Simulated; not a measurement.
# InP (F-43m): modes against biaxial strain in the (001) plane, part 2 of 3

Aim: how do the optical modes of InP (F-43m) shift and split under this strain?

DFT r2SCAN, scalar-relativistic, plane waves, PAW; PAW set soft_1.

So far. Step 3 (Tight relaxation): The forces vanish by symmetry and the pressure is 0.010 GPa, within the tolerances set. The cell now holds 25.77 Å³/atom.

The database entry behind the starting cell differs from later determinations by our own check (0.1 to 0.3 % short, probably kX units), so it need not match the best structure at ambient conditions.

In doubt: the program warns that the response may not be converged on this k-mesh (steps 4, 6), which bears on the force constants and all frequencies.

## Step 4: Modes at rest

The modes at rest are the reference of the series, and the response to a field gives the dielectric tensor and the Born charges.

input.yaml reads:

```yaml
crystal:
  lattice:
    - [0.0, 2.9536702815, 2.9536702815]
    - [2.9536702815, 0.0, 2.9536702815]
    - [2.9536702815, 2.9536702815, 0.0]
  atoms:
    - { symbol: P, position: [0.75, 0.75, 0.75] }
    - { symbol: In, position: [0.0, 0.0, 0.0] }
kpoints:
  mp_grid: { grid: [12, 12, 12] }
hamiltonian:
  xc: r2scan
  pseudopotentials: { kind: paw, paw: { folder: soft_1 } }
scf:
  occupations: { method: fixed }
output:
  eigenvalues: true
phonons:
  method: dfpt
  dielectric: true
  rigid_motions: translations
```

Launch:

```
$ dft run input.yaml --threads 4 --pin off --max-ram 10240MiB --backend cpu --events-out ev --progress --plain --runs-dir out
```

Numbers of over 12 decimals in the logs are rounded to 6 here.

Output:

```text
[...]
Crystal: 2 atoms, lattice volume = 51.537 Å³
Basis set: ecut = 500 eV, 1363 PW (Γ), exchange–correlation on 160×160×160 points (125 copies of the dense FFT grid, shifted against one another)
Bands: 13, of which v1, the nominal top of the filled ones, is band 9 counted from 1 (8 counted from 0)
Symmetry: 24 space group operations
k-points: 280 of 1728 (irreducible under 4 space group operations, time reversal used)
[...]
SCF iter   1: F=—  HF=-6371.883913 eV  |F-HF|=—  |Δ(HF+E_count)|=         —  Δρ=3.50e-2  dr2=7.93e-1  dr2_τ=2.23e-2  ethr=3.10e-3  ⟨swp⟩=5.0  Hψ=19734  notcnv=0  defer=516
[...]
SCF iter   8: F=-6371.802061 eV  HF=-6371.802061 eV  |F-HF|=1.27e-11  |Δ(HF+E_count)|=   4.66e-9  Δρ=2.67e-7  dr2=3.62e-11  dr2_τ=2.53e-12  ethr=1.00e-12  ⟨swp⟩=8.8  Hψ=29287  notcnv=0
SCF 1 converged in 8 iterations: F = -6371.802061 eV  dr2 = 3.62e-11
[...]
NSCF: frozen V_eff on 1 k-points
DFPT response loops at Γ: preconditioner auto → none (the input reference at scf.mixing.eps_inf says where Resta's filter doesn't serve); β = 0.50; Broyden in place of MSR1
── the response to a field inside a basis, on 14×14×14 k-points: an SCF that follows is theirs, and a resumed run solves both again ──
Bands: 10, of which v1, the nominal top of the filled ones, is band 9 counted from 1 (8 counted from 0)
k-points: 280
[...]
Eigensolver: Dense (280 Hₖ)
SCF iter   1: F=—  HF=-6371.798643 eV  |F-HF|=—  |Δ(HF+E_count)|=         —  Δρ=6.67e-5  dr2=5.83e-7  dr2_τ=1.25e-6  ethr=1.00e-1
[...]
SCF iter   3: F=-6371.798647 eV  HF=-6371.798647 eV  |F-HF|=1.12e-8  |Δ(HF+E_count)|=   7.80e-7  Δρ=5.51e-6  dr2=2.27e-8  dr2_τ=7.87e-10  ethr=7.15e-10
SCF 1 converged in 3 iterations: F = -6371.798647 eV  dr2 = 2.27e-8
[...]
WARN: field response: ε∞ stands inside a basis, on 14×14×14 points; the force constants stand on the 12×12×12 k-mesh, whose period is 11.37 times the interband length at k = (0.0000, 0.0000, 0.0000), direct gap 1.023 eV, under 14: take them and everything formed from them as unconverged, and compare with a denser kpoints.mp_grid
SCF converged after 8 iterations
Free energy (F): -6371.802061 eV
[...]
Internal energy: -6371.802061 eV  (E = F + TS)
E sigma→0 (E₀):  -6371.802061 eV
Fermi energy:    6.553568 eV
[...]
--- Band table (eV; the first three rows and the last of 280) ---
  k-point 0: bands = [... 5 lower, -5.2817, 6.5536, 6.5536, 6.5536, 7.5767, 10.9789, 10.9789, 10.9789]
  k-point 1: bands = [... 5 lower, -5.2005, 5.6922, 6.4665, 6.4665, 8.1901, 11.0091, 11.1134, 11.1134]
  k-point 2: bands = [... 5 lower, -4.9643, 4.3998, 6.2518, 6.2518, 8.6472, 11.3816, 11.4221, 11.4221]
  k-point 279: bands = [... 5 lower, -2.8355, 0.9399, 3.5931, 3.6580, 11.1239, 11.2385, 12.5263, 13.1277]
--- Phonons (Γ-DFPT): 2 representative perturbations + reference, on 280 of 1728 k-points (Σ response iterations 12) ---
  k mesh reduced under 4 symmetry operations, with k and −k counted as one. Each operation leaves every solved perturbation unchanged. A smaller set is not considered because the functional reads the kinetic-energy density
  ASR residual: 1.313e-4 → 0.000e0 eV/Å²; symmetrization residual: 4.538e-6 eV/Å²
  ASR residual per site (eV/Å²): 1.31e-4 1.30e-5
  Γ frequencies (cm⁻¹): 0.00 0.00 0.00 295.94 295.94 295.94
  ε∞ (high-frequency dielectric tensor):
        9.739001     0.000000    -0.000000
        0.000000     9.739001     0.000000
       -0.000000     0.000000     9.739001
  ε⁰ (static dielectric tensor: ions relaxed, cell fixed):
       12.712122     0.000000    -0.000000
        0.000000    12.712122     0.000000
       -0.000000     0.000000    12.712122
  ε⁰ − ε∞ (ionic part):
        2.973121    -0.000000    -0.000000
       -0.000000     2.973121     0.000000
       -0.000000     0.000000     2.973121
  softest optical mode at Γ: 295.94 cm⁻¹; the repairs (sum rule, projections) moved no ω² at Γ by more than (1.18 cm⁻¹)²
  Born effective charges Z* (e; rows j = field, columns β = displacement):
    site 0:
        -2.57927    0.00000   -0.00000
         0.00000   -2.57927   -0.00000
         0.00000   -0.00000   -2.57927
    site 1:
         2.57927   -0.00000    0.00000
        -0.00000    2.57927    0.00000
        -0.00000    0.00000    2.57927
  Z* charge neutrality: 8.799e-5 e pre-enforcement
  solved inside a basis spanned on kpoints, on 14×14×14 k-points transformed towards the longest dipole: ε∞ is read to err by 2.9e-2, Z* by 1.4e-2 e (field_mesh: kpoints solves on kpoints); Z* is corrected for what the basis lacks
  optical modes at Γ without the LO–TO term, one row a degenerate level:
      ω (cm⁻¹)  modes    IR ((D/Å)²/amu)
        295.94      3            18.8758
  optical modes at Γ + LO–TO along q̂ = [1.0000, 0.0000, 0.0000]:
      ω (cm⁻¹)  modes    IR ((D/Å)²/amu)
        295.94      2            12.5839
        338.11      1             6.2919
  optical modes at Γ + LO–TO along q̂ = [0.0000, 1.0000, 0.0000]:
      ω (cm⁻¹)  modes    IR ((D/Å)²/amu)
        295.94      2            12.5839
        338.11      1             6.2919
  optical modes at Γ + LO–TO along q̂ = [0.0000, 0.0000, 1.0000]:
      ω (cm⁻¹)  modes    IR ((D/Å)²/amu)
        295.94      2            12.5839
        338.11      1             6.2919
```

Elapsed: 3.6 min, on 4 threads of Arm Neoverse N1, shared host; peak memory 1.9 GiB.

The column dr2 measures how far the density is from self-consistency, as an energy; F and HF (Harris–Foulkes) agree once it is small.

Numbers from this step:

```
sum-rule residual before enforcement                    : 1.31e-4 eV/Å²
miss of the charge sum rule                             : 8.80e-5 e
estimated error of the dielectric tensor                : 0.02907
estimated error of the Born charges                     : 0.01372 e
point group                                             : -43m
highest optical mode at the zone centre (no LO-TO term) : 295.9 cm⁻¹
lowest optical zone-centre mode                         : 295.9 cm⁻¹
mean high-frequency dielectric constant                 : 9.739
largest Born charge (third of the trace)                : -2.579 e
mean static dielectric constant                         : 12.71
top of the zone-centre spectrum with the field          : 338.1 cm⁻¹
```

Without the LO-TO term. Patterns of degenerate modes are one choice out of their space. Modes at Γ, with each element's share of the kinetic energy:

| mode | frequency (cm⁻¹) | symmetry | P % | In % |
| --- | --- | --- | --- | --- |
| 1 | 0.0 | acoustic | 21 | 79 |
| 2 | 0.0 | acoustic | 21 | 79 |
| 3 | 0.0 | acoustic | 21 | 79 |
| 4 | 295.9 | T2 | 79 | 21 |
| 5 | 295.9 | T2 | 79 | 21 |
| 6 | 295.9 | T2 | 79 | 21 |

Displacements in mode 6 (295.9 cm⁻¹), the largest set to 1:
```
P1   0.00  1.00 -0.08
In2  0.00 -0.27  0.02
```

Optical modes at the zone centre, without and with the macroscopic field of the longitudinal modes; each column is sorted by frequency, so a row need not hold one and the same mode. Modes with and without the field, by row:

| rank among optical modes | no field (cm⁻¹) | q along (1, 0, 0) (cm⁻¹) |
| --- | --- | --- |
| 1 | 295.9 | 295.9 |
| 2 | 295.9 | 295.9 |
| 3 | 295.9 | 338.1 |

Born charge (rows field, columns displacement) (e), principal values of the symmetric part by kind of site:

| atom | atoms with these values | low | middle | high | mean |
| --- | --- | --- | --- | --- | --- |
| P1 | 1 | -2.58 | -2.58 | -2.58 | -2.58 |
| In2 | 1 | 2.58 | 2.58 | 2.58 | 2.58 |

In full for In2:

```
2.58 0.00 0.00
0.00 2.58 0.00
0.00 0.00 2.58
```

High-frequency dielectric tensor:

```
9.74 0.00 0.00
0.00 9.74 0.00
0.00 0.00 9.74
```

Static dielectric tensor (ions relaxed, fixed cell):

```
12.71  0.00  0.00
 0.00 12.71  0.00
 0.00  0.00 12.71
```

Transverse modes. Infrared lines, with heights relative to the strongest:

| position (cm⁻¹) | label | relative intensity |
| --- | --- | --- |
| 296 | T2 | 100 |

Before it was imposed, the acoustic sum rule was missed by 1.3e-4 eV/Å² and the charge sum rule by 8.8e-5 e. Small misses are needed for a sound result but don't prove that mesh and cutoff are converged. The lowest optical mode is real, 296 cm⁻¹.

The log warns of the k mesh: “the force constants stand on the 12×12×12 k-mesh, whose period is 11.37 times the interband length at k = (0.0000, 0.0000, 0.0000), direct gap 1.023 eV, under 14: take them and everything formed from them as unconverged”. So the frequencies of this run count as unconverged too.

## Step 5: Relaxation of a member: biaxial strain of +4 % in the (001) plane

The cell takes a biaxial strain of +4 % in the (001) plane. The strained lengths are held, while the rest of the cell and the atoms relax.

input.yaml reads:

```yaml
crystal:
  lattice:
    - [0.0, 3.0718170927, 2.8545645415]
    - [3.0718170927, 0.0, 2.8545645415]
    - [3.0718170927, 3.0718170927, 0.0]
  atoms:
    - { symbol: P, position: [0.75, 0.75, 0.75] }
    - { symbol: In, position: [0.0, 0.0, 0.0] }
  conventional_axes: [[-1, 1, 1], [1, -1, 1], [1, 1, -1]]
kpoints:
  mp_grid: { grid: [12, 12, 12] }
hamiltonian:
  xc: r2scan
  pseudopotentials: { kind: paw, paw: { folder: soft_1 } }
scf:
  occupations: { method: gaussian, width: 0.02 }
output:
  forces: true
  stress: true
  eigenvalues: true
relax:
  adjacent_minimum: "off"
  f_tol: 0.001
  max_steps: 60
  cell: { stress_tol: 0.01, fix: [a, b, gamma] }
```

Output:

```text
[...]
Crystal: 2 atoms, lattice volume = 53.872 Å³
Basis set: ecut = 500 eV, 1371 PW (Γ), exchange–correlation on 128×128×128 points (64 copies of the dense FFT grid, shifted against one another)
Bands: 13, of which v1, the nominal top of the filled ones, is band 9 counted from 1 (8 counted from 0)
Symmetry: 8 space group operations
[...]
k-point 162: bands = [... 5 lower, -3.0361, 0.8852, 3.6464, 3.6464, 7.9898, 8.1724, 15.9978, 15.9978]
--- Relaxed structure (3 steps of the walk, 3 accepted, 1 SCFs on fresh bases) ---
[...]
cell:  # Å, volume = 53.2201 Å³
    - [9.582618163509327e-19, 3.0718170927, 2.820040]
    - [3.0718170927, 0, 2.820040]
    - [3.0718170927, 3.0718170927, 1.0311923181115963e-18]
  atoms:
    - { symbol: P, position: [0.75, 0.75, 0.750000] }
    - { symbol: In, position: [0, 0, 0] }
[key lines of the parts left out:]
SCF converged after 7 iterations
Free energy (F): -6371.758305 eV
Fermi energy:    6.676837 eV
P = ⅓ Tr σ = -2.1866 GPa (-21.866 kbar)
```

It took 51 s on 4 threads; peak memory 0.63 GiB; 3.3 min of CPU time.

The steps of the relaxation:

| step | energy less that of the first step (eV) | largest force component (eV/Å) | pressure (GPa) | volume (Å³) |
| --- | --- | --- | --- | --- |
| 1 | 0.0000 | 0.0000 | -2.83 | 53.87 |
| 2 | -0.0019 | 0.0000 | -2.20 | 53.23 |
| 3 | -0.0019 | 0.0000 | -2.19 | 53.22 |
| 4* | -0.0018 | 0.0000 | -2.19 | 53.22 |

Relaxation steps marked * repeat the geometry before them on a plane-wave basis chosen anew for their cell, so energy and pressure can jump there.

The run keeps the 8 symmetry operations that it works with, so distortions that break them were not tested.

| conventional cell, symmetrised | before | after | change |
| --- | --- | --- | --- |
| a (Å) | 4.344 | 4.344 | -0.0 % |
| b (Å) | 4.344 | 4.344 | -0.0 % |
| c (Å) | 5.709 | 5.640 | -1.2 % |
| volume (Å³/atom) | 26.94 | 26.61 | -1.2 % |

Final coordinates:

```xyz
2
Lattice="0.0000 3.0718 2.8200 3.0718 0.0000 2.8200 3.0718 3.0718 0.0000" Properties=species:S:1:pos:R:3 pbc="T T T"
P     4.6077    4.6077    4.2301
In    0.0000    0.0000    0.0000
```

Numbers from this step:

```yaml
pressure: -2.187 GPa
gap_on_the_k_mesh: 0.5709 eV
volume_per_atom: 26.61 Å³
```

The forces vanish by symmetry.

The cell shrank by 1.2 % in volume.

## Step 6: Zone-centre modes of the member: biaxial strain of +4 % in the (001) plane

The zone-centre modes follow for biaxial strain of +4 % in the (001) plane, with the response to a field.

input.yaml, the sections that differ from step 5:

```yaml
crystal:
  lattice:
    - [0.0, 3.0718170927, 2.820039521]
    - [3.0718170927, 0.0, 2.820039521]
    - [3.0718170927, 3.0718170927, 0.0]
  atoms:
    - { symbol: P, position: [0.75, 0.75, 0.75] }
    - { symbol: In, position: [0.0, 0.0, 0.0] }
scf:
  occupations: { method: fixed }
output:
  eigenvalues: true
phonons:
  method: dfpt
  dielectric: true
  rigid_motions: translations
# kpoints, hamiltonian: as in step 5
# relax: removed
```

Output:

```text
[...]
Crystal: 2 atoms, lattice volume = 53.220 Å³
Basis set: ecut = 500 eV, 1363 PW (Γ), exchange–correlation on 160×160×160 points (125 copies of the dense FFT grid, shifted against one another)
Bands: 13, of which v1, the nominal top of the filled ones, is band 9 counted from 1 (8 counted from 0)
Symmetry: 8 space group operations
k-points: 868 of 1728 (irreducible under 1 space group operation, time reversal used)
[...]
SCF iter   1: F=—  HF=-6371.835940 eV  |F-HF|=—  |Δ(HF+E_count)|=         —  Δρ=3.39e-2  dr2=7.75e-1  dr2_τ=1.96e-2  ethr=3.10e-3  ⟨swp⟩=5.0  Hψ=61107  notcnv=0  defer=1672
[...]
SCF iter   8: F=-6371.758305 eV  HF=-6371.758305 eV  |F-HF|=1.82e-12  |Δ(HF+E_count)|=   4.20e-9  Δρ=2.27e-7  dr2=2.19e-11  dr2_τ=3.59e-12  ethr=1.00e-12  ⟨swp⟩=8.8  Hψ=89758  notcnv=0
SCF 1 converged in 8 iterations: F = -6371.758305 eV  dr2 = 2.19e-11
[...]
Bands: 10, of which v1, the nominal top of the filled ones, is band 9 counted from 1 (8 counted from 0)
k-points: 735
[...]
Eigensolver: Dense (735 Hₖ)
SCF iter   1: F=—  HF=-6371.755827 eV  |F-HF|=—  |Δ(HF+E_count)|=         —  Δρ=6.77e-5  dr2=5.33e-7  dr2_τ=1.35e-6  ethr=1.00e-1
[...]
SCF iter   3: F=-6371.755832 eV  HF=-6371.755832 eV  |F-HF|=1.07e-8  |Δ(HF+E_count)|=   9.96e-7  Δρ=4.98e-6  dr2=2.12e-8  dr2_τ=6.33e-10  ethr=6.92e-10
SCF 1 converged in 3 iterations: F = -6371.755832 eV  dr2 = 2.12e-8
[...]
SCF converged after 8 iterations
Free energy (F): -6371.758305 eV
[...]
Internal energy: -6371.758305 eV  (E = F + TS)
E sigma→0 (E₀):  -6371.758305 eV
Fermi energy:    6.391365 eV
[...]
--- Band table (eV; the first three rows and the last of 868) ---
  k-point 0: bands = [... 5 lower, -5.4416, 6.0397, 6.0397, 6.3914, 6.9623, 10.5237, 10.6749, 10.6749]
  k-point 1: bands = [... 5 lower, -5.3648, 5.2550, 5.9467, 6.2191, 7.6263, 10.5055, 10.7906, 10.8294]
  k-point 2: bands = [... 5 lower, -5.1414, 4.0161, 5.7158, 6.0374, 8.1080, 10.7020, 11.0303, 11.2732]
  k-point 867: bands = [... 5 lower, -3.8270, 0.5916, 4.9842, 5.4937, 7.7737, 11.0293, 11.6939, 13.6367]
[...]
k mesh reduced under 1 symmetry operation, with k and −k counted as one. Each operation leaves every solved perturbation unchanged. A smaller set is not considered because the functional reads the kinetic-energy density
  ASR residual: 1.206e-4 → 0.000e0 eV/Å²; symmetrization residual: 5.611e-6 eV/Å²
  ASR residual per site (eV/Å²): 8.51e-5 1.21e-4
  Γ frequencies (cm⁻¹): 0.00 0.00 0.00 276.26 283.17 283.17
  ε∞ (high-frequency dielectric tensor):
       10.498127     0.000000     0.000000
        0.000000    10.498127     0.000000
        0.000000     0.000000    10.206409
  ε⁰ (static dielectric tensor: ions relaxed, cell fixed):
       14.123218     0.000000     0.000000
        0.000000    14.123218     0.000000
        0.000000     0.000000    13.090825
  ε⁰ − ε∞ (ionic part):
        3.625091     0.000000     0.000000
        0.000000     3.625091     0.000000
        0.000000     0.000000     2.884416
[...]
Born effective charges Z* (e; rows j = field, columns β = displacement):
    site 0:
        -2.76927    0.00000   -0.00000
         0.00000   -2.76927   -0.00000
         0.00000   -0.00000   -2.40996
    site 1:
         2.76927    0.00000    0.00000
         0.00000    2.76927    0.00000
         0.00000    0.00000    2.40996
  Z* charge neutrality: 2.526e-4 e pre-enforcement
[...]
optical modes at Γ without the LO–TO term, one row a degenerate level:
      ω (cm⁻¹)  modes    IR ((D/Å)²/amu)
        276.26      1             5.4930
        283.17      2            14.5061
  optical modes at Γ + LO–TO along q̂ = [1.0000, 0.0000, 0.0000]:
      ω (cm⁻¹)  modes    IR ((D/Å)²/amu)
        276.26      1             5.4930
        283.17      1             7.2531
        328.44      1             7.2531
  optical modes at Γ + LO–TO along q̂ = [0.0000, 1.0000, 0.0000]:
      ω (cm⁻¹)  modes    IR ((D/Å)²/amu)
        276.26      1             5.4930
        283.17      1             7.2531
        328.44      1             7.2531
  optical modes at Γ + LO–TO along q̂ = [0.0000, 0.0000, 1.0000]:
      ω (cm⁻¹)  modes    IR ((D/Å)²/amu)
        283.17      2            14.5061
        312.87      1             5.4930
```

It took 14 min on 4 threads; peak memory 3.4 GiB.

Numbers from this step:

| Item | Value |
| --- | --- |
| sum-rule residual before enforcement | 1.21e-4 eV/Å² |
| miss of the charge sum rule | 2.53e-4 e |
| estimated error of the dielectric tensor | 0.03129 |
| estimated error of the Born charges | 0.01385 e |
| point group | -42m |
| highest optical mode at the zone centre (no LO-TO term) | 283.2 cm⁻¹ |
| lowest optical zone-centre mode | 276.3 cm⁻¹ |
| mean high-frequency dielectric constant | 10.40 |
| largest Born charge (third of the trace) | -2.650 e |
| mean static dielectric constant | 13.78 |
| top of the zone-centre spectrum with the field | 328.4 cm⁻¹ |

Without the LO-TO term. Patterns of degenerate modes are one choice out of their space. The modes at Γ (shares of kinetic energy by element, %):

| mode | frequency (cm⁻¹) | symmetry | P % | In % |
| --- | --- | --- | --- | --- |
| 1 | 0.0 | acoustic | 21 | 79 |
| 2 | 0.0 | acoustic | 21 | 79 |
| 3 | 0.0 | acoustic | 21 | 79 |
| 4 | 276.3 | B2 | 79 | 21 |
| 5 | 283.2 | E | 79 | 21 |
| 6 | 283.2 | E | 79 | 21 |

Transverse modes. Lines of the infrared spectrum (strongest = 100):

| position (cm⁻¹) | label | relative intensity |
| --- | --- | --- |
| 276 | B2 | 38 |
| 283 | E | 100 |

Without the LO-TO term the lowest optical mode is real, 276 cm⁻¹, and the highest lies at 283.2 cm⁻¹.

The log warns of the k mesh: “the force constants stand on the 12×12×12 k-mesh, whose period is 10.26 times the interband length at k = (0.0000, 0.0000, 0.0000), direct gap 0.571 eV, under 14: take them and everything formed from them as unconverged”. So the frequencies of this run count as unconverged too.

[end of part 2 of 3]

[Logs are printed without paths, hosts, clocks, repeated set-up lines and the standing remarks that a program may print on its own settings, such as how far it seeks lower states.]

[Hosts, paths, dates, database ids (printed as entryN), source tags and the programs' standing remarks are cut or masked in the printed files.]
